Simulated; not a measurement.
# The (100) face of hcp Os (12-atom slab): surface electronic structure, part 3 of 3

How far below the vacuum do the levels of the (100) face of hcp Os (12-atom slab) lie, and where along the normal do they sit? Spin–orbit coupling is left out of the bands unless a step names it.

DFT, PBEsol, plane-wave PAW, default files, scalar-relativistic.

So far, work function, upper face (eV): step 2 (relaxing the atoms) 5.21.

## (3) Bands by layer (continued)

This run's widths, added to any smearing of the DOS itself: Gaussian 0.15 eV, Lorentzian 0.2 eV plus 0.03 an eV of depth. Intensity against binding energy, zero at the Fermi level; values in % of the maximum within 13 eV:

```csv
binding energy (eV),21.2 eV,150 eV,250 eV,1486.7 eV,9251.7 eV
-1,2.38,2.44,2.42,2.36,2.38
0,34.8,36.2,35.4,34.0,33.8
1,60.5,62.6,61.6,59.4,59.4
2,87.2,88.4,88.1,86.9,87.5
3,98.4,98.1,98.3,98.6,98.6
4,71.9,72.2,72.1,71.7,71.6
5,66.3,64.2,65.9,68.2,69.2
6,56.7,56.7,58.2,58.5,60.7
7,45.8,46.8,49.8,49.5,55.3
8,12.0,14.6,16.3,14.1,19.2
9,2.90,4.93,5.68,3.90,6.96
10,1.34,2.48,2.91,1.89,3.66
11,0.793,1.07,1.20,0.953,1.44
12,-,0.615,0.653,0.597,0.722
```

Maxima picked by a test of local sharpness, so broad peaks and shoulders can be missing; peaks within 0.45 eV of a curve's cut are left out. Valence peaks, by row:

```csv
photon energy (eV),binding energy (eV),height (% of the maximum within 13 eV),main shell,its share (%)
21.2,6.35,60.49,Os 5d,99.72
21.2,5.5,62.43,Os 5d,99.75
21.2,4.4,81.26,Os 5d,99.78
21.2,2.75,100,Os 5d,99.77
21.2,0.2,49.15,Os 5d,99.67
150,6.35,60.68,Os 5d,93.73
150,5.5,60.47,Os 5d,95.44
150,4.4,82.5,Os 5d,97.04
150,2.7,100,Os 5d,97.33
150,0.2,50.79,Os 5d,96.56
250,6.4,62.53,Os 5d,92.35
250,5.5,62.68,Os 5d,94.67
250,4.4,81.95,Os 5d,96.43
250,2.75,100,Os 5d,96.79
250,0.2,49.97,Os 5d,96.01
1487,6.4,62.79,Os 5d,97.63
1487,5.5,65.01,Os 5d,98.42
1487,4.4,80.59,Os 5d,98.88
1487,2.75,100,Os 5d,98.99
9252,6.45,66,Os 5d,90.58
9252,5.5,66.83,Os 5d,93.87
9252,4.4,80.62,Os 5d,95.61
9252,2.75,100,Os 5d,96.04
```

The planar mean, electrostatic potential oscillates, so the rows of the table below give means over windows of 2.39 Å about each position, cut where the curve ends. Its maxima inside the range that stand out by 2 % of the span (Å: eV): 9.5: -7.38, 11.9: -6.96, 14.3: -7.02, 16.7: -6.96, 19.1: -7.38. Its minima: 8.5: -20.3, 10.7: -19.3, 13.1: -19.1, 15.5: -19.1, 17.9: -19.3, 20.1: -20.3.

From the Fermi level. Table of planar mean, electrostatic potential by z; means over each step:

z (Å), planar mean, electrostatic potential (eV) and a bar from the least value:
```
     1.20        5.2 ##############################
     3.58        5.2 ##############################
     5.97        4.5 #############################
     8.36      -12.2 ##
    10.75      -13.1 
    13.14      -13.0 
    15.53      -13.0 
    17.92      -13.1 
    20.31      -12.0 ##
    22.70        4.6 #############################
    25.09        5.2 ##############################
    27.48        5.2 ##############################
```

Shapes are the site's partial DOS without matrix elements, which overweights lines from ligand s bands. Intensity, Os L-beta5 against emission energy less the core level's binding energy, zero at the Fermi level; read off at these points:

emission energy less the core level's binding energy (eV), intensity, Os L-beta5 (% of the unpolarised maximum) and a bar from the least value:
```
   -12.50       13.6 
   -12.00       15.4 #
   -11.50       17.5 #
   -11.00       20.0 ##
   -10.50       23.1 ###
   -10.00       26.9 #####
    -9.50       31.5 ######
    -9.00       36.9 ########
    -8.50       43.3 ##########
    -8.00       50.5 #############
    -7.50       58.2 ###############
    -7.00       66.0 ##################
    -6.50       73.6 #####################
    -6.00       80.5 #######################
    -5.50       86.6 #########################
    -5.00       91.8 ###########################
    -4.50       95.9 #############################
    -4.00       98.7 ##############################
    -3.50       99.9 ##############################
    -3.38      100.0 ##############################
    -3.00       99.4 ##############################
    -2.50       96.8 #############################
    -2.00       92.2 ###########################
    -1.50       85.8 #########################
    -1.00       78.0 ######################
    -0.50       69.4 ###################
     0.00       60.5 ################
     0.50       51.8 #############
     1.00       44.0 ###########
```

The spectra weight each projected shell by its atomic cross section (Dirac–Hartree–Slater) and angular factor, for unpolarised light with the analyser at 54.7° from the beam. Broadening, on top of any smearing of the DOS itself: a Gaussian of 0.15 eV and a Lorentzian of 0.2 eV plus 0.03 times the binding energy (full widths), Fermi edge at 300 K. Each atom is damped by exp[−depth/(λ cos θ)], θ = 60° from the normal, λ from the universal curve. Curves are cut 10 eV under the photon energy, above any shell that the free atom's threshold puts out of reach, or at the lower edge of the window: 11.2 eV at 21.2 eV, 12.7 eV at 150 eV, 12.7 eV at 250 eV, 12.7 eV at 1486.7 eV and 12.7 eV at 9251.7 eV. A star in tables and legends marks shells that hold the states left over by the projection (2.2 % of the filled ones), a stand-in for orbitals that the files don't project on. Dipole terms alone, which is rough above 3 keV; no background, satellites or final-state effects.

Share of each shell in the spectrum's area (%), by photon energy:

```csv
shell,21.2 eV,150 eV,250 eV,1486.7 eV,9251.7 eV
Os 6s,0.2,5.0,6.1,1.9,7.6
Os 5d,99.7,94.6,93.4,97.9,91.8
```

Cross sections used, in Mb an electron:

```csv
shell,21.2 eV,150 eV,250 eV,1486.7 eV,9251.7 eV
Os 6s,0.054,0.0066,0.0036,2.8e-4,1.1e-5
Os 5d,4.8,0.017,0.0075,0.0019,1.8e-5
```

Regions along c: top from 17.9 to 24.5 Å, middle from 11.7 to 16.9 Å.

States with weight above 0.08 nearest the zero at Y of the zone, within the window kept, -8.0 to 1.0 eV (levels that the program groups as degenerate share a row):

```csv
E (eV),"weight, total","weight, top","weight, middle"
-1.55,2.00,0.59,0.60
-1.51,2.00,0.41,0.83
-1.31,2.00,0.20,1.09
-0.93,2.00,0.97,0.02
-0.78,2.00,0.62,0.61
0.34,2.00,0.84,0.16
0.55,2.00,0.80,0.11
0.80,2.00,0.23,1.16
0.82,2.00,0.31,1.16
0.98,2.00,0.22,1.25
```

States with weight above 0.08 nearest the zero at S of the zone, within the window kept, -8.0 to 1.0 eV (levels that the program groups as degenerate share a row):

```csv
E (eV),"weight, total","weight, top","weight, middle"
-2.15,2.00,0.41,1.02
-1.61,2.00,0.49,0.66
-1.46,2.00,0.29,1.22
-1.28,2.00,0.51,0.76
-1.23,2.00,0.64,0.48
-0.81,2.00,0.50,0.78
-0.40,2.00,0.61,0.51
0.30,2.00,0.55,0.57
0.66,2.00,0.79,0.24
0.78,2.00,0.70,0.39
```

The largest force component on a free atom is 0.071 eV/Å, so the geometry isn't quite at rest for these settings. At the Fermi level the DOS is 12.98 states/eV a cell, and on the broadened curves Os 5d holds 91 % of the total there.

## (4) Summary of results

```json
{
 "work function": "5.19 eV",
 "Os 5d centre of the filled part above −10 eV, from the plotted curve, middle": "-3.81 eV",
 "Os 5d centre of the filled part above −10 eV, from the plotted curve, layer 1": "-3.05 eV",
 "Os 5d centre of the filled part above −10 eV, from the plotted curve, layer 3": "-4.03 eV"
}
```

The Fermi level of the (100) face of hcp Os (12-atom slab) lies 5.19 eV below the vacuum. Only the strongest levels a point were stored, too few to count surface states. At 21.2 eV the valence spectrum has its highest listed peaks within 10.8 eV at 0.2 eV (Os 5d), 2.8 eV (Os 5d), 4.4 eV (Os 5d), 5.5 eV (Os 5d) and 6.3 eV (Os 5d). At 1486.7 eV the valence spectrum has its highest listed peaks within 12.2 eV at 2.8 eV (Os 5d), 4.4 eV (Os 5d), 5.5 eV (Os 5d) and 6.4 eV (Os 5d). The shell named is the one with most of the intensity, cross sections included, not always the one with most states there. Spin–orbit coupling is left out, which matters for the heavy atoms here. The slab's own atoms span 12.4 Å, so bulk bands appear as a few quantum-well levels, and states of the two faces can mix.

Run times and hardware (PBEsol, Os, 12 atoms, cutoff 420 eV), all on 4 threads of Arm Neoverse V1, shared host:

| run | k-mesh | wall time |
| --- | --- | --- |
| relaxation of atoms | 12×8×1 | 94 s |
| SCF, states at listed k-points, fields at the nuclei and DOS | 14×10×1 | 67 s |

[Logs are printed without paths, hosts, clocks, repeated set-up lines and the standing remarks that a program may print on its own settings, such as how far it seeks lower states.]

[Hosts, paths, dates, database ids (printed as entryN), source tags and the programs' standing remarks are cut or masked in the printed files.]

[Maps of the electrostatic potential energy from the program leave out the sawtooth potential of an applied field or a dipole correction, so their vacuum need not be flat; work functions include it.]
